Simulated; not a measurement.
# N_F in Rb2LiAlF6 (Fm-3m), charge −1, part 2 of 2

Aim: the structure, spin and electronic states of N_F in Rb2LiAlF6 (Fm-3m) with charge −1. The model is a cell of 40 host atoms with 1 F taken out and 1 N put in.

Plane-wave PAW DFT, PBEsol; relaxation and single points of a defect supercell at fixed charge in a uniform background.

So far, integral of the absolute spin density (μB): step 2 (relaxing the atoms, PBEsol) 1.07.

### Step 3. Levels and charges at this geometry

Level of this step: plane-wave PAW DFT, PBEsol; single point of a charged defect supercell on the structure relaxed with PBEsol; PAW set soft_1.

This run also reports how far each state near the gap is spread, and the spin density at the nuclei.

File qm1_M1.point/input.yaml:

```yaml
crystal:
  checkpoint: "../qm1_M1.relax.run"
  host: checkpoint
total_charge: -1
basis:
  ecutwfc: 420
  xc_grid: 2
hamiltonian:
  xc: pbesol
  pseudopotentials: { kind: paw, paw: { folder: soft_1 }, xc_functional: pbe }
kpoints:
  mp_grid: { grid: [1, 1, 1], shift: [0.25, 0.25, 0.25] }
magnetization:
  spin_polarized: true
  initial_magnetization: 1
  spin_locking: { lock_magnetization: hard }
scf:
  occupations: { method: fermi_dirac, width: 0.01 }
  max_iter: 80
output:
  forces: true
  eigenvalues: true
  charged_corrections:
    epsilon: 2.22
    static_epsilon: 10.83
    defect_position: [0.772082, 0.5, 0.5]
  eigenstates: { localisation: true }
  populations: true
  efg: {}
checkpoint:
  read: "../qm1_M1.relax.run"
  write: "../qm1_M1.point.run"
  compress: false
  write_wavefunctions: false
  write_every: 100000
```

Run with:

```sh
$ dft run input.yaml --threads 4 --pin off --max-ram 15073MiB --backend cpu --events-out ev --progress --plain --runs-dir out
```

Numbers of over 12 decimals in the logs are rounded to 6 here.

What it wrote:

```text
[...]
crystal.checkpoint: the structure is that of <dir>, a `relax` run, at its step 12: its result, under pbesol at a charge of -1 e; 40 atoms read, 0 with a starting moment; crystal.structure_sha256 for this input is
Rb: output.efg is read without spin–orbit coupling, which moves field gradients at and beside such atoms by some per cent and up to a factor of two; PAW files take it under magnetization.noncollinear and magnetization.spin_orbit
[...]
Crystal: 40 atoms, lattice volume = 525.117 Å³
Basis set: ecut = 420 eV, 10251 PW (Γ), exchange–correlation on 108×108×108 points (8 copies of the dense FFT grid, shifted against one another)
Bands: 172, of which v1, the nominal top of the filled ones, is band 132 counted from 1 (131 counted from 0)
Symmetry: 1 space group operations
[...]
k-points: 1
[...]
Starting moments: Σ|m| = 1 μB on 40 of 40 sites; this step starts from the density that it was given
[...]
SCF iter   2: F=-47483.616904 eV  HF=-47483.616904 eV  |F-HF|=5.24e-10  |Δ(HF+E_count)|=  4.80e-10  Δρ=9.54e-7 (↑1.99e-7 ↓9.54e-7)  dr2=2.78e-9  dr2_m=1.30e-9  M=1.000 μB ∫|m|=1.073 μB  ethr=1.49e-12  ⟨swp⟩=2.0  Hψ=551  notcnv=0
SCF 1 converged in 2 iterations: F = -47483.616904 eV  dr2 = 2.78e-9
[...]
SCF converged after 2 iterations
Magnetization: 1.0000 μB (132.0000 up, 131.0000 down)
Absolute magnetization: 1.0732 μB (∫|ρ↑−ρ↓|, with the PAW one-centre terms)
[...]
Per-site moments (μB) at R_I (Å): [(2.8833806172827835e-5, 1.138600), (4.9347526758615094e-5, 1.138120), (0.00508657, 1.157772), [... 37 left out ...]
Free energy (F): -47483.616904 eV
[...]
Internal energy: -47483.616904 eV  (E = F + TS)
E sigma→0 (E₀):  -47483.616904 eV
Fermi energy:    7.337127 (↑ 8.677515, ↓ 7.337127) eV
[...]
--- Forces (eV/Å), atoms counted from 1 ---
  atom   1  Rb    -0.00182401     0.00353860     0.00027271
  atom   2  Rb    -0.00086246    -0.00227405    -0.00025875
  [... 1 atom left out ...]
  atom   4  Rb     0.00227553     0.00157081    -0.00184819
  [... 2 atoms left out ...]
  atom   7  Rb     0.00192207    -0.00131491    -0.00177419
  atom   8  Rb     0.00063006     0.00143739     0.00160717
  [... 3 atoms left out ...]
  atom  12  Li    -0.00277369    -0.00124003     0.00164830
  [... 1 atom left out ...]
  atom  14  Al     0.00810109    -0.00043058     0.00052613
  [... 7 atoms left out ...]
  atom  22  F      0.00043265     0.00093682    -0.00243068
  [... 5 atoms left out ...]
  atom  28  N     -0.00383386     0.00050718    -0.00114211
  [... 1 atom left out ...]
  atom  30  F     -0.00054792    -0.00156179     0.00119886
  [... 2 atoms left out ...]
  atom  33  F      0.00000184     0.00091639    -0.00154621
  [... 4 atoms left out ...]
  atom  38  F      0.00032456    -0.00135098     0.00245550
  [... 2 atoms left out ...]
  max |Σ_I F_I| component: 3.66e-5 eV/Å
--- PAW observables at the nuclei: V_zz in 10²¹ V/m², potentials from the cell's mean, atoms counted from 1 ---
  [... 6 lines on atoms farther from the defect left out ...]
  atom   4  Rb V_zz =    -3.524639   η = 0.0906   by run symmetry: allowed
            electrostatic potential = -5307.065369 V   contact ρ = 372729.276935 e/Å³   contact ρ_s (e/Å³): all electrons +0.186511, valence +0.186282
  [... 4 lines on atoms farther from the defect left out ...]
  atom   7  Rb V_zz =    -2.438682   η = 0.0476   by run symmetry: allowed
[...]
atom   8  Rb V_zz =    -2.433126   η = 0.2150   by run symmetry: allowed
[...]
atom  12  Li V_zz =    -0.324197   η = 0.1939   by run symmetry: allowed
[...]
atom  14  Al V_zz =    -5.153723   η = 0.0351   by run symmetry: allowed
[...]
atom  22  F  V_zz =    +7.024579   η = 0.2481   by run symmetry: allowed
[...]
atom  28  N  V_zz =   +12.849662   η = 0.2503   by run symmetry: allowed
[...]
atom  30  F  V_zz =    +7.046680   η = 0.0926   by run symmetry: allowed
[...]
atom  33  F  V_zz =    +7.035807   η = 0.0761   by run symmetry: allowed
[...]
atom  38  F  V_zz =    +7.018027   η = 0.2497   by run symmetry: allowed
[...]
--- Charged-cell corrections in eV (Makov–Payne, q = -1.000 e, ε = 2.220 of the electrons, 10.830 with the ions) ---
[...]
E_corr1          = +1.140569  (monopole, q²α_M/2εL)
  F Makov-Payne    = n/a  (the rows are of the electrons' constant alone; dft place-levels tells what screens the charge)
[...]
--- Band table (eV) ---
[...]
--- Löwdin populations: 40 sites ---
  site symbol       q [e]    m [muB]
     0     Rb      8.0813     0.0001
     1     Rb      8.0821    -0.0001
  [... 1 atom left out ...]
     3     Rb      8.0852     0.0033
  [... 2 atoms left out ...]
     6     Rb      8.0783     0.0086
     7     Rb      8.0782     0.0087
  [... 3 atoms left out ...]
    11     Li      2.2361    -0.0042
  [... 1 atom left out ...]
    13     Al      1.8842    -0.0026
  [... 7 atoms left out ...]
    21      F      7.6277    -0.0003
  [... 5 atoms left out ...]
    27      N      6.0670     0.9428
  [... 1 atom left out ...]
    29      F      7.6159     0.0115
  [... 2 atoms left out ...]
    32      F      7.6157     0.0119
  [... 4 atoms left out ...]
    37      F      7.6278    -0.0004
  [... 2 atoms left out ...]
  spilling = 0.005459 (of n_electrons = 263.000000)
```

The job ended after 13 s (4 threads of Arm Neoverse V1, shared host; peak memory 1.2 GiB; 45 s of CPU time).

From eigenstates.tsv, first k-point; energies on the run's zero. The participation number counts the atoms that a state is spread over, of 40; bands count from 0.

```tsv
spin	band	energy (eV)	occupation	participation	largest share on	share
down	125	2.245	1.00	10.7	F24	0.14
down	126	2.357	1.00	4.0	F18	0.42
down	127	2.406	1.00	5.5	F38	0.25
down	128	2.530	1.00	3.6	F18	0.41
down	129	5.654	1.00	2.1	N28	0.67
down	130	7.063	1.00	1.6	N28	0.78
down	131	7.612	0.00	1.7	N28	0.76
down	132	10.765	0.00	38.8	Li11	0.04
down	133	12.101	0.00	33.0	Al13	0.05
down	134	12.161	0.00	35.0	F35	0.04
down	135	12.220	0.00	33.1	Li11	0.06
up	126	2.343	1.00	4.1	F18	0.43
up	127	2.402	1.00	5.5	F38	0.25
up	128	2.530	1.00	3.6	F18	0.41
up	129	5.206	1.00	2.1	N28	0.68
up	130	5.487	1.00	1.5	N28	0.81
up	131	6.607	1.00	1.6	N28	0.79
up	132	10.748	0.00	38.8	Li11	0.04
up	133	12.093	0.00	32.9	Al13	0.06
up	134	12.135	0.00	34.8	F35	0.04
up	135	12.207	0.00	33.0	Li11	0.06
up	136	12.545	0.00	32.9	Li11	0.07
```

Under PBEsol at one point at (¼, ¼, ¼), the highest filled state is spin down, spread over 2 of 40 atoms, and the lowest empty one, 0.55 eV above it, is spin down, spread over 2 of 40 atoms.

Valence electrons by atom (Löwdin), nearest atoms first, with the excess over far atoms of the same element, which can also hold differences between inequivalent host sites (the log counts sites from 0):

```tsv
atom	distance from the centre (Å)	electrons	excess
N28	0.08	6.067	-
Al14	1.77	1.884	0.173
Li12	2.01	2.236	0.032
F30	2.67	7.616	0.009
F33	2.67	7.616	0.009
F22	2.76	7.628	0.021
F38	2.76	7.628	0.021
Rb7	2.79	8.078	-0.004
```

The largest moments in the atoms' spheres: N28 0.58, F33 0.01, F30 0.01, Rb7 0.01, Rb8 0.01, Rb3 0.01 μB.

Contact couplings A = (2/3) μ0 ge μB gN μN ρs / (2S h), for each element's most abundant magnetic isotope:

```tsv
atom	isotope	distance from the centre (Å)	contact spin density (e/Å³)	A (MHz)
F30	19F	2.67	0.0983	61.3
F33	19F	2.67	0.0947	59.0
Al14	27Al	1.77	-0.332	-57.4
Rb7	85Rb	2.79	0.565	36.2
Rb8	85Rb	2.79	0.558	35.8
F22	19F	2.76	-0.0388	-24.2
F31	19F	3.15	0.0367	22.9
F38	19F	2.76	-0.0363	-22.6
F36	19F	3.14	0.0338	21.1
Rb3	85Rb	2.81	0.188	12.0
```

### Step 4. A series in cutoff

qm1_M1.s0/input.yaml, as its differences from qm1_M1.point/input.yaml of step 3:

```diff
@@ -5,3 +5,3 @@
 basis:
-  ecutwfc: 420
+  ecutwfc: 250
   xc_grid: 2
@@ -26,8 +26,4 @@
     defect_position: [0.772082, 0.5, 0.5]
-  eigenstates: { localisation: true }
-  populations: true
-  efg: {}
 checkpoint:
-  read: "../qm1_M1.relax.run"
-  write: "../qm1_M1.point.run"
+  write: "../qm1_M1.s0.run"
   compress: false
```

Single points on the same structure, on Arm Neoverse V1, shared host:

```tsv
setting	threads	energy less the last (eV)	largest force (eV/Å)	SCF cycles	time	peak memory (GiB)
250	4	47.6434	0.356	15	11 s	0.73
300	4	10.0281	0.117	15	13 s	0.86
350	4	1.8408	0.035	15	16 s	0.98
460	4	0.0395	0.007	15	22 s	1.3
700	4	0.0116	0.008	15	39 s	2.2
800	4	0.0000	0.008	15	48 s	2.6
```

From the caveats of place-levels on the PBEsol run of this state at one point at (¼, ¼, ¼), each cut to its opening words:

- charge −1 (1 μB): its displacements don't fall off away from the defect: farther atoms stand 0.021 Å off the host's places
- charge −1 (1 μB): flagged: stability check not made

### Step 5. Results

| Item | Value |
| --- | --- |
| charge | −1 |
| total moment | 1.00 μB, locked in the input |
| energy gained in the first finished relaxation of this state as set up | 1.07 eV, from the randomly displaced start |
| largest displacement from the ideal sites | 0.19 Å |
| neighbours of N28 | Al 1.85, Li 1.93, F 2.73, F 2.73, Rb 2.79, Rb 2.79, Rb 2.81, Rb 2.81, F 2.82, F 2.82 Å |
| correction by place-levels, image charge and alignment (PBEsol) | 0.28 eV |
| move of N28 off its site | 0.07 Å |
| highest filled state at the first k-point | spin down, spread over 2 of 40 atoms |
| lowest empty state at the first k-point | 0.55 eV above it, spin down, spread over 2 of 40 atoms |
| largest moment in an atom's sphere | 0.58 μB on N28 |
| largest contact hyperfine coupling | 61 MHz (19F, F30) |

What this shows: At charge −1 the cell relaxes by 1.07 eV from its start (a figure that depends in part on that start) in its first finished relaxation; after the last one (PBEsol) atoms stand up to 0.19 Å from the ideal sites; at the first k-point the highest filled state is spread over 2 of 40 atoms and the lowest empty one lies 0.55 eV above it. place-levels (PBEsol) holds charge −1 at 1 μB, and puts (0/−1) at 4.49 eV and (−1/−2) at 6.11 eV above the valence top, with a gap of 7.52 eV. The energy fell by 1.065 eV from the randomly displaced start; against the sites as typed, Li12 ends farthest off, by 0.19 Å, once the mean shift is taken out. Against a neutral run at the same places, place-levels reads the difference in charge as narrow (1.21 Å where it is widest against the cell, wide from 1.40 Å); the carrier so read can be that of either run. What this leaves open: one k-point off the zone centre stands for the whole zone; the images are only 8.1 Å apart; PBEsol makes the gap too small and tends to spread out bound carriers.

[Logs are printed without paths, hosts, clocks, repeated set-up lines and the standing remarks that a program may print on its own settings, such as how far it seeks lower states.]

[Hosts, paths, dates, database ids (printed as entryN), source tags and the programs' standing remarks are cut or masked in the printed files.]

[A defect's name tells the site on which it was built; relaxed atoms can leave that site.]

[For some hosts the program warned that the k-mesh of the response run may be too coarse for force constants and the static dielectric constant; such warnings are not shown here.]
